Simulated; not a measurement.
**ZnIn2S4 (Fd-3m): a band-gap study from LDA to G0W0 at the band limit**

Aim: a best estimate of the quasiparticle gap of ZnIn2S4 (Fd-3m), with each correction and its cost laid out.

Method: density functionals, hybrids, G0W0, plane waves, PAW.

## 1. The starting structure

Symmetry: Fd-3m, No. 227, cubic system. Conventional cell: a = 10.590 Å, b = 10.590 Å, c = 10.590 Å, α = 90.00°, β = 90.00°, γ = 90.00°. Nearest to Zn lie 4 S at 2.37 Å. Nearest to In lie 6 S at 2.61 Å. Nearest to S lie 1 Zn at 2.37 Å and 3 In at 2.61 Å. Farther neighbours and most contacts between anions are not listed.

Geometry: measured cell, ions relaxed with LDA. The runs that relaxed it are not among those shown. The default PAW set here is soft_2. Its files were made with PBE.

## 2. LDA bands

Levels along a band path, at the cheap level, show where the edges lie and whether the meshes to come will hold them.

This step: DFT, LDA, plane waves, PAW.

Input file input.yaml:

```yaml
crystal:
  lattice:
    - [0.0, 5.295, 5.295]
    - [5.295, 0.0, 5.295]
    - [5.295, 5.295, 0.0]
  atoms:
    - { symbol: Zn, position: [0.5, 0.5, 0.5] }
    - { symbol: Zn, position: [0.75, 0.75, 0.75] }
    - { symbol: In, position: [0.125, 0.125, 0.125] }
    - { symbol: In, position: [0.625, 0.125, 0.125] }
    - { symbol: In, position: [0.125, 0.125, 0.625] }
    - { symbol: In, position: [0.125, 0.625, 0.125] }
    - { symbol: S, position: [0.3710358026, 0.3710358026, 0.3710358026] }
    - { symbol: S, position: [0.3631074077, 0.8789641974, 0.8789641974] }
    - { symbol: S, position: [0.3710358026, 0.3710358026, 0.8868925923] }
    - { symbol: S, position: [0.8789641974, 0.3631074077, 0.8789641974] }
    - { symbol: S, position: [0.8868925923, 0.3710358026, 0.3710358026] }
    - { symbol: S, position: [0.8789641974, 0.8789641974, 0.8789641974] }
    - { symbol: S, position: [0.3710358026, 0.8868925923, 0.3710358026] }
    - { symbol: S, position: [0.8789641974, 0.8789641974, 0.3631074077] }
kpoints:
  mp_grid: { grid: [4, 4, 4] }
  band_path:
    path:
      - [[0.0, 0.0, 0.0], [0.5, 0.0, 0.5], [0.625, 0.25, 0.625]]
      - [[0.375, 0.375, 0.75], [0.0, 0.0, 0.0], [0.5, 0.5, 0.5], [0.5, 0.25, 0.75], [0.5, 0.0, 0.5]]
    npoints: 10
hamiltonian:
  xc: lda
scf:
  occupations: { method: fermi_dirac, width: 0.02 }
  n_extra_bands: 8
output:
  eigenvalues: true
  write_density: true
  write_potential: true
  elf: true
  volumetric_format: npy
```

Run with:

```console
> dft run input.yaml --threads 3 --pin off --max-ram 92160MiB --backend cuda --events-out ev --progress --plain --runs-dir out --devices 1 --max-vram 13GiB
```

Numbers of over 12 decimals in the logs are rounded to 6 here.

Log:

```text
scf.n_extra_bands = 8 over 62 filled bands (N_el = 124.0): the run solves 70 bands
GPUs: using 1 of 1 available (devices: 1).
Engine: dft, x86_64-unknown-linux-gnu
Pseudopotentials: kind: paw
Pseudopotential: Zn, paw, valence charge 12, recommended cutoff 420 eV (normal), Zn.paw
Pseudopotential: In, paw, valence charge 13, recommended cutoff 420 eV (normal), In.paw
Pseudopotential: S, paw, valence charge 6, recommended cutoff 420 eV (normal), S.paw
Functional definition: SPW92
  exchange = slater_x
  correlation = pw_c
device memory: the entry about to start is reckoned to put 5.9 GiB on a device that reports 53.7 GiB free (of which the cap on the GPU budget leaves the run 13.0 GiB)
GPU FFT provider: cuFFT
GPU libraries: cuBLAS 13.8.2, cuFFT 12.4.0, cuSOLVER 12.3.4
Crystal: 14 atoms, lattice volume = 296.912 Å³
Basis set: ecut = 420 eV, 5817 PW (Γ)
Bands: 70, of which v1, the nominal top of the filled ones, is band 62 counted from 1 (61 counted from 0)
Symmetry: 48 space group operations
Space group: Fd-3m (ITA 227), of the structure as read, at distance tolerance 6.7e-5 Å
k-points: 8 of 64
Non-local potential: Zn, projectors of the file, l = 0: 2, l = 1: 2, l = 2: 3, l = 3: 1
Non-local potential: In, projectors of the file, l = 0: 2, l = 1: 2, l = 2: 2, l = 3: 2
Non-local potential: S, projectors of the file, l = 0: 2, l = 1: 2, l = 2: 2
PAW form: soft (Blöchl's): semilocal exchange-correlation on the pseudo side does not see the compensation charge
PAW frozen core: Zn, regenerated for the run's functional, and the local potential with it (the file was generated under x = pbe(κ = 0.804, μ = 0.219515), c = pbe(β = 0.066725))
PAW frozen core: In, regenerated for the run's functional, and the local potential with it (the file was generated under x = pbe(κ = 0.804, μ = 0.219515), c = pbe(β = 0.066725))
PAW frozen core: S, regenerated for the run's functional, and the local potential with it (the file was generated under x = pbe(κ = 0.804, μ = 0.219515), c = pbe(β = 0.066725))
PAW one-centre angular grid: Zn, 590 points (default); XC on 64 Gauss nodes
PAW one-centre angular grid: In, 590 points (default); XC on 64 Gauss nodes
PAW one-centre angular grid: S, 110 points (default); XC on 64 Gauss nodes
Initial density: superposition of atomic densities (neutral atoms: chi_scale 0, normalization atom), corrected by the library's trained network
Initial wavefunctions: pseudopotential atomic-orbital guess
GPU buffer pool allocated for 157464 grid points (all kernels)
GPU transforms: local potential and band sums: pruned to the plane-wave sphere, on 50×54×54
Functional: x = slater, c = lda
SCF iter   1: F=—  HF=-35286.513604 eV  |F-HF|=—  |Δ(HF+E_count)|=         —  Δρ=8.23e-3  dr2=1.73e-1  ethr=1.77e-3  ⟨swp⟩=8.5  Hψ=2370  notcnv=0
preconditioner: auto → Resta (q_TF=auto, 2.359 Å⁻¹)  ε∞=5.4  [insulator: Δε(μ)=1.035 eV  Ē_g=11.489 eV  σ=0.020 eV  W_gap=1.00  n_scr=58 (ndim 8)  ℏωp=24.0 eV  f_vac=0.023  D(μ)=0.00/eV (n_scr^D=0)  ε∞_Penn≈5.4]
SCF iter   2: F=—  HF=-35286.467539 eV  |F-HF|=—  |Δ(HF+E_count)|=   4.61e-2  Δρ=3.78e-3  dr2=3.73e-2  ethr=1.40e-4  ⟨swp⟩=3.0  Hψ=1184  notcnv=0  defer=21
SCF iter   3: F=—  HF=-35286.456989 eV  |F-HF|=—  |Δ(HF+E_count)|=   1.05e-2  Δρ=1.29e-3  dr2=2.77e-3  ethr=3.01e-5  ⟨swp⟩=3.4  Hψ=1072  notcnv=0  defer=26
SCF iter   4: F=—  HF=-35286.456019 eV  |F-HF|=—  |Δ(HF+E_count)|=   9.70e-4  Δρ=4.71e-4  dr2=4.85e-4  ethr=2.23e-6  ⟨swp⟩=2.0  Hψ=840  notcnv=0  defer=26
SCF iter   5: F=—  HF=-35286.455581 eV  |F-HF|=—  |Δ(HF+E_count)|=   4.38e-4  Δρ=1.33e-4  dr2=5.61e-5  ethr=3.91e-7  ⟨swp⟩=2.0  Hψ=763  notcnv=0  defer=26
SCF iter   6: F=—  HF=-35286.455821 eV  |F-HF|=—  |Δ(HF+E_count)|=   2.40e-4  Δρ=2.96e-5  dr2=2.84e-6  ethr=4.52e-8  ⟨swp⟩=2.0  Hψ=752  notcnv=0  defer=26
SCF iter   7: F=—  HF=-35286.455822 eV  |F-HF|=—  |Δ(HF+E_count)|=   8.12e-7  Δρ=5.07e-6  dr2=1.21e-7  ethr=2.29e-9  ⟨swp⟩=2.0  Hψ=802  notcnv=0  defer=26
SCF iter   8: F=-35286.455822 eV  HF=-35286.455822 eV  |F-HF|=3.51e-9  |Δ(HF+E_count)|=   3.17e-8  Δρ=1.63e-6  dr2=1.21e-8  ethr=8.06e-11  ⟨swp⟩=7.8  Hψ=1608  notcnv=0
SCF 1 converged in 8 iterations: F = -35286.455822 eV  dr2 = 1.21e-8
[...]
device memory: the entry about to start is reckoned to put 4.5 GiB on a device that reports 58.0 GiB free (of which the cap on the GPU budget leaves the run 13.0 GiB)
NSCF: frozen V_eff on 62 k-points
SCF converged after 8 iterations
Free energy (F): -35286.455822 eV
Harris-Foulkes:  -35286.455822 eV  (|F-HF|=3.51e-9)
Internal energy: -35286.455822 eV  (E = F + TS)
E sigma→0 (E₀):  -35286.455822 eV
Fermi energy:    7.041037 eV
--- Per-component energies (eV) ---
  E_band       = -172.240425
  E_kinetic    = 2100.255819
  E_local      = -9929.913842  (includes V_loc(G=0)·N_el)
  E_nonlocal   = 2959.161958
  E_hartree    = 3991.818758
  E_xc         = -1891.008302
  E_vxc        = -1208.995518  (∫ρ·V_xc dr)
  E_paw        = -24139.640572  (= ΣΔE_a)
  E_vpaw       = -2076.393102  (= ΣTr[D̂ρ^β])
  E_aug_tail   = -0.000598  (compensation charges beyond the density's cutoff)
  E_ewald      = -8382.607051
  E_core_change = 5.478008  (= ΣΔE_core)
  E_smearing   = -0.000000  (= −TS)
  E_closure    = -0.000000  (closes the sum)
  Σ components = -35286.455822   (vs F -35286.455822, Δ=0.00e0)
--- Band table (eV; the first three rows and the last of 8) ---
  k-point 0: bands = [... 58 lower, 6.3387, 6.3511, 6.3511, 6.3511, 7.5690, 7.9866, 7.9866, 7.9866, ... 4 higher]
  k-point 1: bands = [... 58 lower, 6.0283, 6.1598, 6.3954, 6.3954, 8.3457, 8.5489, 8.5489, 8.8079, ... 4 higher]
  k-point 2: bands = [... 58 lower, 5.9792, 5.9792, 6.4213, 6.4213, 8.8346, 9.2396, 9.2396, 9.5654, ... 4 higher]
  k-point 7: bands = [... 58 lower, 5.6012, 5.6012, 6.1788, 6.1788, 9.7391, 9.7391, 9.9122, 9.9122, ... 4 higher]
```

Wall time 8.3 s (1 × NVIDIA H100 80GB HBM3 (shared by 6 runs) with 3 threads of AMD EPYC 7R13 (Zen 3), shared host); peak memory 1 GiB.

The column dr2 measures how far the density is from self-consistency, as an energy; F and HF (Harris–Foulkes) agree once it is small.

This step gave:

```
filled bands         : 62
gap                  : 1.109 eV
valence top at       : k = (0.300, 0.300, 0.600)
conduction bottom at : Γ
least direct gap     : 1.218 eV
```

The gap is indirect, with the least direct gap 0.11 eV higher.

The electronic bands at the labelled points (eV, zero at the top of the highest nominally filled band):

| point | band 59 | band 60 | band 61 | band 62 | band 63 | band 64 | band 65 | band 66 |
| --- | --- | --- | --- | --- | --- | --- | --- | --- |
| Γ | -0.12 | -0.11 | -0.11 | -0.11 | 1.11 | 1.53 | 1.53 | 1.53 |
| halfway | -0.48 | -0.48 | -0.13 | -0.13 | 2.00 | 2.44 | 2.44 | 2.59 |
| X | -0.56 | -0.56 | -0.15 | -0.15 | 3.13 | 3.13 | 3.46 | 3.46 |
| halfway | -0.70 | -0.63 | -0.24 | -0.11 | 3.15 | 3.16 | 3.45 | 3.46 |
| U | -0.97 | -0.75 | -0.42 | -0.04 | 3.08 | 3.20 | 3.39 | 3.51 |
| jump to K | -0.97 | -0.75 | -0.42 | -0.04 | 3.08 | 3.20 | 3.39 | 3.51 |
| halfway | -0.49 | -0.40 | -0.34 | -0.03 | 2.22 | 2.26 | 2.33 | 2.71 |
| Γ | -0.12 | -0.11 | -0.11 | -0.11 | 1.11 | 1.53 | 1.53 | 1.53 |
| halfway | -0.43 | -0.30 | -0.06 | -0.06 | 1.89 | 2.09 | 2.09 | 2.35 |
| L | -0.48 | -0.48 | -0.04 | -0.04 | 2.37 | 2.78 | 2.78 | 3.11 |
| halfway | -0.81 | -0.57 | -0.31 | -0.07 | 2.81 | 2.98 | 3.07 | 3.51 |
| W | -0.86 | -0.86 | -0.28 | -0.28 | 3.28 | 3.28 | 3.45 | 3.45 |
| halfway | -0.77 | -0.77 | -0.20 | -0.20 | 3.20 | 3.20 | 3.45 | 3.45 |
| X | -0.56 | -0.56 | -0.15 | -0.15 | 3.13 | 3.13 | 3.46 | 3.46 |

Electrostatic potential energy in the ac plane at fractional y = 0.363, with atoms of S within 0.2 Å of it. With pseudopotentials it is smooth inside the atoms' cores, unlike the true potential.

Ten even steps from '_' (-31 eV) to '@' (12 eV), each cell a mean:
```
@@@@@@@@%%++____..**%%@@@@@@@@##--__..==%%
%%@@@@@@@@++__......##@@@@@@@@%%::__..__==
##@@@@@@@@##::__..__==%%@@@@@@@@++__......
**@@@@@@@@@@**::____--%%@@@@@@@@%%--______
**@@@@@@@@@@@@##==--**%%@@@@@@@@@@%%++::--
%%@@@@@@@@@@@@@@%%%%%%@@@@@@@@@@@@@@@@%%##
@@@@@@@@@@@@@@@@@@%%%%%%@@@@@@@@@@@@@@@@@@
@@@@@@@@@@@@@@@@@@%%####%%@@@@@@@@@@@@@@@@
@@@@@@@@@@@@@@@@@@%%**++##%%@@@@@@@@@@@@@@
@@@@@@@@@@%%%%%%%%%%##++++##%%@@%%%%%%@@@@
@@@@@@@@%%**--==**%%%%##**##%%%%**--==##%%
%%@@@@@@%%++____..++%%%%%%%%%%%%--____..**
##@@@@@@%%++__......**%%@@@@@@%%==__......
++%%@@@@@@%%--__..__==%%@@@@@@@@##::__..__
==%%@@@@@@@@##--____--%%@@@@@@@@@@**::____
##%%@@@@@@@@@@%%++++**%%@@@@@@@@@@@@##++++
%%@@@@@@@@@@@@@@%%%%%%@@@@@@@@@@@@@@@@@@%%
@@@@@@@@@@@@@@@@@@@@@@@@@@@@@@@@@@@@@@@@@@
@@@@@@@@@@@@@@@@@@@@@@@@@@@@@@@@@@@@@@@@@@
@@@@@@@@@@%%%%%%@@@@@@@@@@@@@@@@@@@@@@@@@@
@@@@@@@@%%##==++##%%@@@@@@@@@@%%****##%%@@
```
Columns run along a (7.5 Å; values clipped at the 3rd and 97th percentile), rows up along c (7.5 Å). Atoms in or near the plane, at fractional coordinates: S at (0.37, 0.37), S at (0.37, 0.89), S at (0.88, 0.88), S at (0.89, 0.37).

ELF in the ac plane at fractional y = 0.363, with atoms of S within 0.2 Å of it. It is the smooth field of the valence electrons, not physical close to the nuclei.

Ten even steps from '0' (0.02) to '9' (0.86), each cell a mean:
```
511489868973126998899
831279712896215995269
961159931698312796128
973027986799510489658
984003799998510158999
973000257887410014799
641000013333210000256
221011111111111111112
111245542111112455321
111378986311113789863
311489999731113899997
621389858973113897689
841269712896213796128
962137841598411598316
973114887899510279978
973101479998510037999
752100136887410002578
421011112343200000124
111123321111111343111
111257764211124787631
211479998631126999985
```
Columns run along a (7.5 Å), rows up along c (7.5 Å). Atoms in or near the plane, at fractional coordinates: S at (0.37, 0.37), S at (0.37, 0.89), S at (0.88, 0.88), S at (0.89, 0.37).

## 3. LDA+SOC

The many-body steps leave out spin-orbit coupling, so its effect is taken from a two-component run, with twice the bands.

This step: DFT, LDA with spin-orbit coupling, plane waves, PAW.

input.yaml: that of step 2 with these lines changed.

```diff
@@ -24,5 +24,10 @@
     path:
-      - [[0.0, 0.0, 0.0], [0.5, 0.0, 0.5], [0.625, 0.25, 0.625]]
-      - [[0.375, 0.375, 0.75], [0.0, 0.0, 0.0], [0.5, 0.5, 0.5], [0.5, 0.25, 0.75], [0.5, 0.0, 0.5]]
-    npoints: 10
+      - [0.0, 0.0, 0.0]
+      - [0.5, 0.0, 0.5]
+      - [0.625, 0.25, 0.625]
+      - [0.375, 0.375, 0.75]
+      - [0.5, 0.5, 0.5]
+      - [0.5, 0.25, 0.75]
+      - [0.3, 0.3, 0.6]
+    npoints: 1
 hamiltonian:
@@ -31,8 +36,7 @@
   occupations: { method: fermi_dirac, width: 0.02 }
-  n_extra_bands: 8
+  n_extra_bands: 16
+magnetization:
+  noncollinear: true
+  spin_orbit: true
 output:
   eigenvalues: true
-  write_density: true
-  write_potential: true
-  elf: true
-  volumetric_format: npy
```

Log:

```text
[...]
GPUs: using 1 of 1 available (devices: 1).
[...]
non-collinear run that drives no moment, with spin-orbit: no starting moment large enough to seed its density (crystal.atoms[].spin), no starting occupations that ask for one, no magnetisation constraint and no magnetic field, so the semilocal B_xc is pinned to zero
[...]
GPU FFT provider: cuFFT
[...]
k-point 0: bands = [... 120 lower, 6.3701, 6.3701, 6.3701, 6.3701, 7.5706, 7.5706, 7.9737, 7.9737, ... 12 higher]
  k-point 1: bands = [... 120 lower, 6.3749, 6.3749, 6.4159, 6.4159, 8.3461, 8.3461, 8.5441, 8.5441, ... 12 higher]
  k-point 2: bands = [... 120 lower, 6.3996, 6.3996, 6.4424, 6.4424, 8.8354, 8.8354, 9.2350, 9.2350, ... 12 higher]
  k-point 7: bands = [... 120 lower, 6.1762, 6.1762, 6.1811, 6.1811, 9.7317, 9.7317, 9.7484, 9.7484, ... 12 higher]
[key lines of the parts left out:]
SCF converged after 9 iterations
Magnetization: |M| = 0.0000 μB,  M = (+0.0000, +0.0000, +0.0000) μB
Free energy (F): -35293.976804 eV
Fermi energy:    7.042659 eV
```

Wall time 9.2 s (1 × NVIDIA H100 80GB HBM3 (shared by 6 runs) with 3 threads); peak memory 1.3 GiB; 13 s of CPU time.

Numbers from this step:

```
gap                  : 1.111 eV
valence top at       : k = (0.300, 0.300, 0.600)
conduction bottom at : Γ
least direct gap     : 1.200 eV
```

The gap is that of LDA.

## 4. HSE06

HSE06 mixes in a quarter of exact exchange at short range. Exchange couples all pairs of k points, which makes a full band path dear, so levels are read on the mesh and at chosen points.

This step: DFT, HSE06, plane waves, PAW.

input.yaml: that of step 3 with these lines changed.

```diff
@@ -21,3 +21,3 @@
 kpoints:
-  mp_grid: { grid: [4, 4, 4] }
+  mp_grid: { grid: [2, 2, 2] }
   band_path:
@@ -33,9 +33,6 @@
 hamiltonian:
-  xc: lda
+  xc: hse06
 scf:
-  occupations: { method: fermi_dirac, width: 0.02 }
-  n_extra_bands: 16
-magnetization:
-  noncollinear: true
-  spin_orbit: true
+  occupations: { method: fixed }
+  n_extra_bands: 8
 output:
```

Log:

```text
[...]
GPUs: using 1 of 1 available (devices: 1).
[...]
davidson cushion auto → on  (no smearing: the cushion is to keep the highest requested band from converging to the state above it; pin scf.eigensolver.cushion to override)
[...]
GPU FFT provider: cuFFT
GPU libraries: cuBLAS 13.8.2, cuFFT 12.4.0, cuSOLVER 12.3.4
Crystal: 14 atoms, lattice volume = 296.912 Å³
Basis set: ecut = 420 eV, 5817 PW (Γ)
[...]
Free energy (F): -36275.092504 eV
Frozen-core exchange: fock
[...]
Internal energy: -36275.092504 eV  (E = F + TS)
E sigma→0 (E₀):  -36275.092504 eV
Fermi energy:    6.039820 eV
[...]
--- Band table (eV) ---
  k-point 0: bands = [... 58 lower, 5.9358, 5.9671, 5.9671, 5.9671, 8.5634, 8.7430, 8.7430, 8.7430, ... 4 higher]
  k-point 1: bands = [... 58 lower, 5.5845, 5.5845, 6.0398, 6.0398, 9.7226, 10.0895, 10.0895, 10.4773, ... 4 higher]
  k-point 2: bands = [... 58 lower, 5.5023, 5.5023, 5.9182, 5.9182, 10.4798, 10.4798, 10.7974, 10.7974, ... 4 higher]
```

Run time: 39 s. Hardware: 1 × NVIDIA H100 80GB HBM3 (shared by 6 runs) with 3 threads; peak memory 1.4 GiB.

Numbers from this step:

* gap: 2.480 eV
* valence top at: k = (0.300, 0.300, 0.600)
* conduction bottom at: Γ
* least direct gap: 2.596 eV

The gap stands +1.37 eV against LDA.

## 5. PBE0

PBE0 differs from HSE06 by long-range exchange, so the pair shows what that tail is worth.

This step: DFT, PBE0, plane waves, PAW.

input.yaml: that of step 4 with these lines changed.

```diff
@@ -33,3 +33,3 @@
 hamiltonian:
-  xc: hse06
+  xc: pbe0
 scf:
```

Log:

```text
[...]
GPUs: using 1 of 1 available (devices: 1).
[...]
GPU FFT provider: cuFFT
GPU libraries: cuBLAS 13.8.2, cuFFT 12.4.0, cuSOLVER 12.3.4
Crystal: 14 atoms, lattice volume = 296.912 Å³
Basis set: ecut = 420 eV, 5817 PW (Γ)
Bands: 70, of which v1, the nominal top of the filled ones, is band 62 counted from 1 (61 counted from 0)
Symmetry: 48 space group operations
[...]
k-points: 3 of 8
[...]
Free energy (F): -36274.001876 eV
Frozen-core exchange: fock
[...]
Internal energy: -36274.001876 eV  (E = F + TS)
E sigma→0 (E₀):  -36274.001876 eV
Fermi energy:    5.664653 eV
[...]
--- Band table (eV) ---
  k-point 0: bands = [... 58 lower, 5.5581, 5.5859, 5.5859, 5.5859, 8.8808, 9.0747, 9.0747, 9.0747, ... 4 higher]
  k-point 1: bands = [... 58 lower, 5.2046, 5.2046, 5.6647, 5.6647, 10.0664, 10.4424, 10.4424, 10.8152, ... 4 higher]
  k-point 2: bands = [... 58 lower, 5.1258, 5.1258, 5.5429, 5.5429, 10.8290, 10.8290, 11.1593, 11.1593, ... 4 higher]
```

It took 27 s on 1 × NVIDIA H100 80GB HBM3 (shared by 6 runs) with 3 threads; peak memory 1.4 GiB; 37 s of CPU time.

Numbers from this step:

| Item | Value |
| --- | --- |
| gap | 3.166 eV |
| valence top at | k = (0.300, 0.300, 0.600) |
| conduction bottom at | Γ |
| least direct gap | 3.295 eV |

The gap stands +2.06 eV against LDA.

(Part 1 of 3 ends here.)

[Paths, hosts, dates, memory and timing lines, banners, echoed tables and standing remarks are left out of the program output.]

[Logs are printed without paths, hosts, clocks, repeated set-up lines and the standing remarks that a program may print on its own settings, such as how far it seeks lower states.]

[Runs of the session that timed out or met a known fault of the program may be left out.]

[Cells called generated may have been cut or substituted from an entry of the Crystallography Open Database or the Materials Project.]

[Hosts, paths, dates, database ids (printed as entryN), source tags and the programs' standing remarks are cut or masked in the printed files.]
